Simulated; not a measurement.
**Preparing LaOF (P4/nmm) as a host crystal**

Aim: the runs on the perfect crystal LaOF (P4/nmm) that a defect calculation needs first.

Calculated with an electronic-structure code; plane-wave PAW DFT, LDA; single point of the host's primitive cell on a dense mesh, in the first sound run; inputs show where later runs differ.

## Step 1: The structure

It takes space group P4/nmm (No. 129, tetragonal). Conventional cell: a = 4.001 Å, b = 4.001 Å, c = 5.712 Å, α = 90.00°, β = 90.00°, γ = 90.00°. Nearest to La lie 4 O at 2.36 Å and 4 F at 2.57 Å. Nearest to O lie 4 La at 2.36 Å. F has 4 La at 2.57 Å nearest. Farther neighbours and most contacts between anions are not listed.

## Step 2: Primitive cell on a dense mesh

A dense mesh gives the host's converged energy, against which the supercell's sampling is tested.

File dense/input.yaml:

```yaml
crystal:
  lattice:
    - [4.0011947853, 0.0, 0.0]
    - [0.0, 4.0011947853, 0.0]
    - [0.0, 0.0, 5.7121769941]
  atoms:
    - { symbol: La, position: [0.5, 0.0, 0.7180017732] }
    - { symbol: La, position: [0.0, 0.5, 0.2819982268] }
    - { symbol: O, position: [0.0, 0.0, 0.5] }
    - { symbol: O, position: [0.5, 0.5, 0.5] }
    - { symbol: F, position: [0.5, 0.5, 0.0] }
    - { symbol: F, position: [0.0, 0.0, 0.0] }
basis:
  ecutwfc: 420
  xc_grid: 2
hamiltonian:
  xc: lda
kpoints:
  mp_grid: { grid: [7, 7, 5] }
scf:
  occupations: { method: fermi_dirac, width: 0.01 }
  max_iter: 80
```

On the command line:

```console
> dft run input.yaml --threads 4 --pin off --max-ram 7536MiB --backend cpu --events-out ev --progress --plain --runs-dir out
```

Numbers of over 12 decimals in the logs are rounded to 6 here.

The log of the run:

```text
Engine: dft, x86_64-unknown-linux-gnu
Pseudopotentials: kind: paw
Pseudopotential: La, paw, valence charge 11, recommended cutoff 420 eV (normal), La.paw
Pseudopotential: O, paw, valence charge 6, recommended cutoff 420 eV (normal), O.paw
Pseudopotential: F, paw, valence charge 7, recommended cutoff 420 eV (normal), F.paw
Functional definition: SPW92
  exchange = slater_x
  correlation = pw_c
Crystal: 6 atoms, lattice volume = 91.449 Å³
Basis set: ecut = 420 eV, 1803 PW (Γ), exchange–correlation on 54×54×80 points (8 copies of the dense FFT grid, shifted against one another)
Bands: 30, of which v1, the nominal top of the filled ones, is band 24 counted from 1 (23 counted from 0)
Symmetry: 16 space group operations
Space group: P4/nmm (ITA 129), of the structure as read, at distance tolerance 4.5e-5 Å
k-points: 30 of 245
Non-local potential: La, projectors of the file, l = 0: 3, l = 1: 2, l = 2: 2, l = 3: 3
Non-local potential: O, projectors of the file, l = 0: 2, l = 1: 2, l = 2: 1
Non-local potential: F, projectors of the file, l = 0: 2, l = 1: 2, l = 2: 1
PAW form: soft (Blöchl's): semilocal exchange-correlation on the pseudo side does not see the compensation charge
PAW frozen core: La, regenerated for the run's functional, and the local potential with it (the file was generated under x = pbe(κ = 0.804, μ = 0.219515), c = pbe(β = 0.066725))
PAW frozen core: O, regenerated for the run's functional, and the local potential with it (the file was generated under x = pbe(κ = 0.804, μ = 0.219515), c = pbe(β = 0.066725))
PAW frozen core: F, regenerated for the run's functional, and the local potential with it (the file was generated under x = pbe(κ = 0.804, μ = 0.219515), c = pbe(β = 0.066725))
PAW one-centre angular grid: La, 590 points (default); XC on 64 Gauss nodes
PAW one-centre angular grid: O, 110 points (default); XC on 64 Gauss nodes
PAW one-centre angular grid: F, 110 points (default); XC on 64 Gauss nodes
Initial density: superposition of atomic densities (neutral atoms: chi_scale 0, normalization atom), corrected by the library's trained network
Initial wavefunctions: pseudopotential atomic-orbital guess
Functional: x = slater, c = lda
SCF iter   1: F=—  HF=-14863.291895 eV  |F-HF|=—  |Δ(HF+E_count)|=         —  Δρ=1.80e-2  dr2=2.53e-1  ethr=1.77e-3  ⟨swp⟩=7.0  Hψ=4099  notcnv=0
preconditioner: auto → Resta (q_TF=auto, 2.450 Å⁻¹)  ε∞=4.7  [insulator: Δε(μ)=4.344 eV  Ē_g=13.327 eV  σ=0.010 eV  W_gap=1.00  n_scr=20 (ndim 8)  ℏωp=25.8 eV  f_vac=0.070  D(μ)=0.00/eV (n_scr^D=0)  ε∞_Penn≈4.7]
SCF iter   2: F=—  HF=-14863.235551 eV  |F-HF|=—  |Δ(HF+E_count)|=   5.63e-2  Δρ=6.15e-3  dr2=1.65e-2  ethr=5.26e-4  ⟨swp⟩=3.9  Hψ=2084  notcnv=0  defer=47
SCF iter   3: F=—  HF=-14863.231601 eV  |F-HF|=—  |Δ(HF+E_count)|=   3.95e-3  Δρ=2.04e-3  dr2=2.52e-3  ethr=3.43e-5  ⟨swp⟩=3.9  Hψ=1739  notcnv=0  defer=17
automatic band count: iteration 3 solves 29 bands in place of 30: the levels show a gap, and the empty bands left out lie too high to hold charge; the band table lists the bands solved (type scf.n_extra_bands for more)
SCF iter   4: F=—  HF=-14863.231231 eV  |F-HF|=—  |Δ(HF+E_count)|=   3.70e-4  Δρ=1.11e-3  dr2=8.54e-4  ethr=5.24e-6  ⟨swp⟩=2.6  Hψ=1648  notcnv=0  defer=17
SCF iter   5: F=—  HF=-14863.231040 eV  |F-HF|=—  |Δ(HF+E_count)|=   1.92e-4  Δρ=1.76e-4  dr2=4.73e-5  ethr=1.78e-6  ⟨swp⟩=2.2  Hψ=1567  notcnv=0  defer=17
SCF iter   6: F=—  HF=-14863.231054 eV  |F-HF|=—  |Δ(HF+E_count)|=   1.40e-5  Δρ=5.08e-5  dr2=1.97e-6  ethr=9.86e-8  ⟨swp⟩=2.3  Hψ=1592  notcnv=0  defer=17
SCF iter   7: F=-14863.231054 eV  HF=-14863.231054 eV  |F-HF|=8.18e-8  |Δ(HF+E_count)|=   8.77e-7  Δρ=9.49e-6  dr2=5.68e-8  ethr=2.08e-10  ⟨swp⟩=2.0  Hψ=2563  notcnv=0
SCF 1 converged in 7 iterations: F = -14863.231054 eV  dr2 = 5.68e-8
  greatest PAW one-centre occupation: 0.974 electrons in one spin orbital (limit 2), on the La atom at site 1 (counted from 0), in its partial waves of l = 0
SCF converged after 7 iterations
Free energy (F): -14863.231054 eV
Harris-Foulkes:  -14863.231054 eV  (|F-HF|=8.18e-8)
Internal energy: -14863.231054 eV  (E = F + TS)
E sigma→0 (E₀):  -14863.231054 eV
Fermi energy:    10.740475 eV
--- Per-component energies (eV) ---
  E_band       = -74.364439
  E_kinetic    = 1149.740652
  E_local      = -2392.627988  (includes V_loc(G=0)·N_el)
  E_nonlocal   = 451.802214
  E_hartree    = 874.535106
  E_xc         = -581.731436
  E_vxc        = -688.447505  (∫ρ·V_xc dr)
  E_paw        = -11158.762521  (= ΣΔE_a)
  E_vpaw       = -343.912201  (= ΣTr[D̂ρ^β])
  E_aug_tail   = 0.008958  (compensation charges beyond the density's cutoff)
  E_ewald      = -3207.261819
  E_core_change = 1.065779  (= ΣΔE_core)
  E_smearing   = -0.000000  (= −TS)
  E_closure    = 0.000000  (closes the sum)
  Σ components = -14863.231054   (vs F -14863.231054, Δ=0.00e0)
```

Elapsed: 9.6 s, on 4 threads of Intel Xeon Platinum 8259CL at 2.50GHz (Skylake/Cascade Lake), shared host; peak memory 0.53 GiB; 9.9 s of CPU time.

## Step 3: Self-consistent run

This step: plane-wave PAW DFT, LDA; single point of the defect-free supercell, a test of its k-points.

System of this step: LaOF (P4/nmm). The cell holds 48 atoms: 16 La, 16 O and 16 F. Its edges and angles: a = 8.002 Å, b = 8.002 Å, c = 11.424 Å, α = 90.0°, β = 90.0°, γ = 90.0°.

File pristine.sampling/input.yaml:

```yaml
crystal:
  lattice:
    - [8.0023895707, 0.0, 0.0]
    - [0.0, 8.0023895707, 0.0]
    - [0.0, 0.0, 11.4243539881]
  atoms:
    - { symbol: La, position: [0.25, 0.0, 0.3590008866] }
    - { symbol: La, position: [0.0, 0.25, 0.1409991134] }
    - { symbol: O, position: [0.0, 0.0, 0.25] }
    - { symbol: O, position: [0.25, 0.25, 0.25] }
    - { symbol: F, position: [0.25, 0.25, 0.0] }
    - { symbol: F, position: [0.0, 0.0, 0.0] }
    - { symbol: La, position: [0.25, 0.0, 0.8590008866] }
    - { symbol: La, position: [0.0, 0.25, 0.6409991134] }
    - { symbol: O, position: [0.0, 0.0, 0.75] }
    - { symbol: O, position: [0.25, 0.25, 0.75] }
    - { symbol: F, position: [0.25, 0.25, 0.5] }
    - { symbol: F, position: [0.0, 0.0, 0.5] }
    - { symbol: La, position: [0.25, 0.5, 0.3590008866] }
    - { symbol: La, position: [0.0, 0.75, 0.1409991134] }
    - { symbol: O, position: [0.0, 0.5, 0.25] }
    - { symbol: O, position: [0.25, 0.75, 0.25] }
    - { symbol: F, position: [0.25, 0.75, 0.0] }
    - { symbol: F, position: [0.0, 0.5, 0.0] }
    - { symbol: La, position: [0.25, 0.5, 0.8590008866] }
    - { symbol: La, position: [0.0, 0.75, 0.6409991134] }
    - { symbol: O, position: [0.0, 0.5, 0.75] }
    - { symbol: O, position: [0.25, 0.75, 0.75] }
    - { symbol: F, position: [0.25, 0.75, 0.5] }
    - { symbol: F, position: [0.0, 0.5, 0.5] }
    - { symbol: La, position: [0.75, 0.0, 0.3590008866] }
    - { symbol: La, position: [0.5, 0.25, 0.1409991134] }
    - { symbol: O, position: [0.5, 0.0, 0.25] }
    - { symbol: O, position: [0.75, 0.25, 0.25] }
    - { symbol: F, position: [0.75, 0.25, 0.0] }
    - { symbol: F, position: [0.5, 0.0, 0.0] }
    - { symbol: La, position: [0.75, 0.0, 0.8590008866] }
    - { symbol: La, position: [0.5, 0.25, 0.6409991134] }
    - { symbol: O, position: [0.5, 0.0, 0.75] }
    - { symbol: O, position: [0.75, 0.25, 0.75] }
    - { symbol: F, position: [0.75, 0.25, 0.5] }
    - { symbol: F, position: [0.5, 0.0, 0.5] }
    - { symbol: La, position: [0.75, 0.5, 0.3590008866] }
    - { symbol: La, position: [0.5, 0.75, 0.1409991134] }
    - { symbol: O, position: [0.5, 0.5, 0.25] }
    - { symbol: O, position: [0.75, 0.75, 0.25] }
    - { symbol: F, position: [0.75, 0.75, 0.0] }
    - { symbol: F, position: [0.5, 0.5, 0.0] }
    - { symbol: La, position: [0.75, 0.5, 0.8590008866] }
    - { symbol: La, position: [0.5, 0.75, 0.6409991134] }
    - { symbol: O, position: [0.5, 0.5, 0.75] }
    - { symbol: O, position: [0.75, 0.75, 0.75] }
    - { symbol: F, position: [0.75, 0.75, 0.5] }
    - { symbol: F, position: [0.5, 0.5, 0.5] }
basis:
  ecutwfc: 420
  xc_grid: 2
hamiltonian:
  xc: lda
kpoints:
  mp_grid: { grid: [1, 1, 1] }
scf:
  occupations: { method: fermi_dirac, width: 0.01 }
  max_iter: 80
```

The log of the run:

```text
[...]
Crystal: 48 atoms, lattice volume = 731.596 Å³
Basis set: ecut = 420 eV, 14327 PW (Γ), exchange–correlation on 108×108×160 points (8 copies of the dense FFT grid, shifted against one another)
Bands: 240, of which v1, the nominal top of the filled ones, is band 192 counted from 1 (191 counted from 0)
Symmetry: 128 space group operations
[...]
k-points: 1
[...]
SCF iter   1: F=—  HF=-118904.605549 eV  |F-HF|=—  |Δ(HF+E_count)|=         —  Δρ=1.62e-2  dr2=1.55e0  ethr=1.77e-3  ⟨swp⟩=10.0  Hψ=981  notcnv=0
[...]
SCF iter   7: F=-118904.222733 eV  HF=-118904.222732 eV  |F-HF|=4.18e-7  |Δ(HF+E_count)|=   8.18e-6  Δρ=9.63e-6  dr2=6.53e-7  ethr=1.91e-10  ⟨swp⟩=2.0  Hψ=614  notcnv=0
SCF 1 converged in 7 iterations: F = -118904.222733 eV  dr2 = 6.53e-7
[...]
SCF converged after 7 iterations
Free energy (F): -118904.222733 eV
[...]
Internal energy: -118904.222733 eV  (E = F + TS)
E sigma→0 (E₀):  -118904.222733 eV
Fermi energy:    10.662603 eV
[...]
```

The job ended after 3.8 s (4 threads; peak memory 0.94 GiB).

Numbers from this step:

```yaml
energy_over_dense_mesh: 0.03387 eV/atom
```

## Step 4: Defect free supercell relaxed from its symmetric sites

This cell, the one that will hold the defects, is built from the relaxed host. Its coarser k-points can move the atoms a little, so it is relaxed from the symmetric sites, as the reference for the test of stability.

This step: plane-wave PAW DFT, LDA; relaxation of the defect-free supercell from its symmetric sites.

pristine.symmetric/input.yaml, as its differences from pristine.sampling/input.yaml of step 3:

```diff
@@ -64 +64,12 @@
   max_iter: 80
+output:
+  forces: true
+relax:
+  f_tol: 0.01
+  max_steps: 60
+  escape_saddle: false
+checkpoint:
+  write: "../pristine.symmetric.run"
+  compress: false
+  write_wavefunctions: false
+  write_every: 100000
```

The log of the run:

```text
[... repeated set-up lines and file paths are left out, and long positions are rounded to six places ...]
[...]
Crystal: 48 atoms, lattice volume = 731.596 Å³
Basis set: ecut = 420 eV, 14327 PW (Γ), exchange–correlation on 108×108×160 points (8 copies of the dense FFT grid, shifted against one another)
Bands: 240, of which v1, the nominal top of the filled ones, is band 192 counted from 1 (191 counted from 0)
Symmetry: 128 space group operations
[...]
k-points: 1
[...]
SCF iter   1: F=—  HF=-118904.605549 eV  |F-HF|=—  |Δ(HF+E_count)|=         —  Δρ=1.62e-2  dr2=1.55e0  ethr=1.77e-3  ⟨swp⟩=10.0  Hψ=981  notcnv=0
[...]
SCF iter   7: F=-118904.222733 eV  HF=-118904.222732 eV  |F-HF|=4.18e-7  |Δ(HF+E_count)|=   8.19e-6  Δρ=9.62e-6  dr2=6.53e-7  ethr=6.51e-10  ⟨swp⟩=4.0  Hψ=812  notcnv=0
SCF 1 converged in 7 iterations: F = -118904.222733 eV  dr2 = 6.53e-7
[...]
relax step   1: F+E_penalty+E_count = -118904.22273287 eV  Δ(F+E_penalty+E_count) = +0.000e0 eV  max|allowed force component| = 7.733e-2 eV/Å  Δτ_max = 0.0000 Å  (7 SCF iters, dr2 threshold 2.50e-6 eV, accepted)
[... the SCF cycles and remarks between the steps are left out from here to the last step ...]
relax step   2: F+E_penalty+E_count = -118904.21766465 eV  Δ(F+E_penalty+E_count) = +5.068e-3 eV  max|allowed force component| = 1.502e-1 eV/Å  Δτ_max = 0.0087 Å  (6 SCF iters, dr2 threshold 3.74e-7 eV, rejected (line search))
SCF iter   1: F=—  HF=-118904.224658 eV  |F-HF|=—  |Δ(HF+E_count)|=         —  Δρ=7.47e-4  dr2=4.40e-3  ethr=1.15e-5  ⟨swp⟩=4.0  Hψ=440  notcnv=0  defer=44
[...]
SCF iter   6: F=-118904.224558 eV  HF=-118904.224558 eV  |F-HF|=2.81e-8  |Δ(HF+E_count)|=   2.46e-7  Δρ=2.36e-6  dr2=2.31e-8  ethr=2.60e-11  ⟨swp⟩=3.0  Hψ=963  notcnv=0
SCF 3 converged in 6 iterations: F = -118904.224558 eV  dr2 = 2.31e-8
relax step   3: F+E_penalty+E_count = -118904.22455772 eV  Δ(F+E_penalty+E_count) = -1.825e-3 eV  max|allowed force component| = 1.579e-4 eV/Å  Δτ_max = 0.0029 Å  (6 SCF iters, accepted)
SCF converged after 6 iterations
Free energy (F): -118904.224558 eV
[...]
Internal energy: -118904.224558 eV  (E = F + TS)
E sigma→0 (E₀):  -118904.224558 eV
Fermi energy:    10.672931 eV
[...]
--- Forces (eV/Å), atoms counted from 1 ---
  atom   1  La     0.00000000    -0.00000000     0.00015788
  atom   2  La     0.00000000     0.00000000    -0.00015788
  atom   3  O     -0.00000000     0.00000000     0.00000000
  atom   4  O      0.00000000    -0.00000000     0.00000000
  atom   5  F     -0.00000000    -0.00000000    -0.00000000
  atom   6  F     -0.00000000    -0.00000000     0.00000000
  atom   7  La     0.00000000     0.00000000     0.00015788
  atom   8  La     0.00000000     0.00000000    -0.00015788
  atom   9  O     -0.00000000     0.00000000    -0.00000000
  atom  10  O      0.00000000    -0.00000000     0.00000000
  atom  11  F     -0.00000000    -0.00000000    -0.00000000
  atom  12  F     -0.00000000    -0.00000000    -0.00000000
  atom  13  La     0.00000000     0.00000000     0.00015788
  atom  14  La     0.00000000     0.00000000    -0.00015788
  atom  15  O      0.00000000     0.00000000    -0.00000000
  atom  16  O      0.00000000    -0.00000000     0.00000000
  atom  17  F     -0.00000000     0.00000000     0.00000000
  atom  18  F     -0.00000000     0.00000000     0.00000000
  atom  19  La     0.00000000    -0.00000000     0.00015788
  atom  20  La     0.00000000     0.00000000    -0.00015788
  atom  21  O      0.00000000     0.00000000     0.00000000
  atom  22  O      0.00000000    -0.00000000    -0.00000000
  atom  23  F     -0.00000000     0.00000000     0.00000000
  atom  24  F     -0.00000000    -0.00000000    -0.00000000
  atom  25  La     0.00000000    -0.00000000     0.00015788
  atom  26  La     0.00000000    -0.00000000    -0.00015788
  atom  27  O      0.00000000    -0.00000000     0.00000000
  atom  28  O      0.00000000     0.00000000     0.00000000
  atom  29  F     -0.00000000    -0.00000000     0.00000000
  atom  30  F     -0.00000000    -0.00000000     0.00000000
  atom  31  La     0.00000000     0.00000000     0.00015788
  atom  32  La     0.00000000    -0.00000000    -0.00015788
  atom  33  O      0.00000000     0.00000000     0.00000000
  atom  34  O      0.00000000     0.00000000    -0.00000000
  atom  35  F     -0.00000000    -0.00000000    -0.00000000
  atom  36  F     -0.00000000    -0.00000000     0.00000000
  atom  37  La     0.00000000    -0.00000000     0.00015788
  atom  38  La     0.00000000     0.00000000    -0.00015788
  atom  39  O      0.00000000     0.00000000     0.00000000
  atom  40  O      0.00000000    -0.00000000    -0.00000000
  atom  41  F     -0.00000000    -0.00000000    -0.00000000
  atom  42  F     -0.00000000    -0.00000000    -0.00000000
  atom  43  La    -0.00000000    -0.00000000     0.00015788
  atom  44  La     0.00000000     0.00000000    -0.00015788
  atom  45  O      0.00000000     0.00000000     0.00000000
  atom  46  O      0.00000000    -0.00000000    -0.00000000
  atom  47  F     -0.00000000     0.00000000    -0.00000000
  atom  48  F     -0.00000000    -0.00000000     0.00000000
  max |Σ_I F_I| component: 5.42e-20 eV/Å
--- Relaxed structure (3 steps of the walk, 2 accepted, 0 SCFs on fresh bases) ---
  F+E_penalty+E_count = -118904.22455772 eV   max|allowed force component| = 1.579e-4 eV/Å
  atoms:
    - { symbol: La, position: [0.25, 0, 0.359259] }
    - { symbol: La, position: [0, 0.25, 0.140741] }
    - { symbol: O, position: [0, 0, 0.25] }
    - { symbol: O, position: [0.25, 0.25, 0.25] }
    - { symbol: F, position: [0.25, 0.25, 0] }
    - { symbol: F, position: [0, 0, 0] }
    - { symbol: La, position: [0.25, 0, 0.859259] }
    - { symbol: La, position: [0, 0.25, 0.640741] }
    - { symbol: O, position: [0, 0, 0.75] }
    - { symbol: O, position: [0.25, 0.25, 0.75] }
    - { symbol: F, position: [0.25, 0.25, 0.5] }
    - { symbol: F, position: [0, 0, 0.5] }
    - { symbol: La, position: [0.25, 0.5, 0.359259] }
    - { symbol: La, position: [0, 0.750000, 0.140741] }
    - { symbol: O, position: [0, 0.5, 0.25] }
    - { symbol: O, position: [0.25, 0.750000, 0.25] }
    - { symbol: F, position: [0.25, 0.750000, 0] }
    - { symbol: F, position: [0, 0.5, 0] }
    - { symbol: La, position: [0.25, 0.5, 0.859259] }
    - { symbol: La, position: [0, 0.750000, 0.640741] }
    - { symbol: O, position: [0, 0.5, 0.75] }
    - { symbol: O, position: [0.25, 0.750000, 0.75] }
    - { symbol: F, position: [0.25, 0.750000, 0.5] }
    - { symbol: F, position: [0, 0.5, 0.5] }
    - { symbol: La, position: [0.750000, 0, 0.359259] }
    - { symbol: La, position: [0.5, 0.25, 0.140741] }
    - { symbol: O, position: [0.5, 0, 0.25] }
    - { symbol: O, position: [0.750000, 0.25, 0.25] }
    - { symbol: F, position: [0.750000, 0.25, 0] }
    - { symbol: F, position: [0.5, 0, 0] }
    - { symbol: La, position: [0.750000, 0, 0.859259] }
    - { symbol: La, position: [0.5, 0.25, 0.640741] }
    - { symbol: O, position: [0.5, 0, 0.75] }
    - { symbol: O, position: [0.750000, 0.25, 0.75] }
    - { symbol: F, position: [0.750000, 0.25, 0.5] }
    - { symbol: F, position: [0.5, 0, 0.5] }
    - { symbol: La, position: [0.750000, 0.5, 0.359259] }
    - { symbol: La, position: [0.5, 0.750000, 0.140741] }
    - { symbol: O, position: [0.5, 0.5, 0.25] }
    - { symbol: O, position: [0.750000, 0.750000, 0.25] }
    - { symbol: F, position: [0.750000, 0.750000, 0] }
    - { symbol: F, position: [0.5, 0.5, 0] }
    - { symbol: La, position: [0.750000, 0.5, 0.859259] }
    - { symbol: La, position: [0.5, 0.750000, 0.640741] }
    - { symbol: O, position: [0.5, 0.5, 0.75] }
    - { symbol: O, position: [0.750000, 0.750000, 0.75] }
    - { symbol: F, position: [0.750000, 0.750000, 0.5] }
    - { symbol: F, position: [0.5, 0.5, 0.5] }
```

Run time: 11 s. Hardware: 4 threads; peak memory 0.96 GiB; 36 s of CPU time.

No atom moved by 0.005 Å in the relaxation.

(Continued in part 2 of 2.)

[Logs are printed without paths, hosts, clocks, repeated set-up lines and the standing remarks that a program may print on its own settings, such as how far it seeks lower states.]

[Hosts, paths, dates, database ids (printed as entryN), source tags and the programs' standing remarks are cut or masked in the printed files.]

[Runs of the host that timed out are not shown.]

[For some hosts the program warned that the k-mesh of the response run may be too coarse for force constants and the static dielectric constant; such warnings are not always shown.]
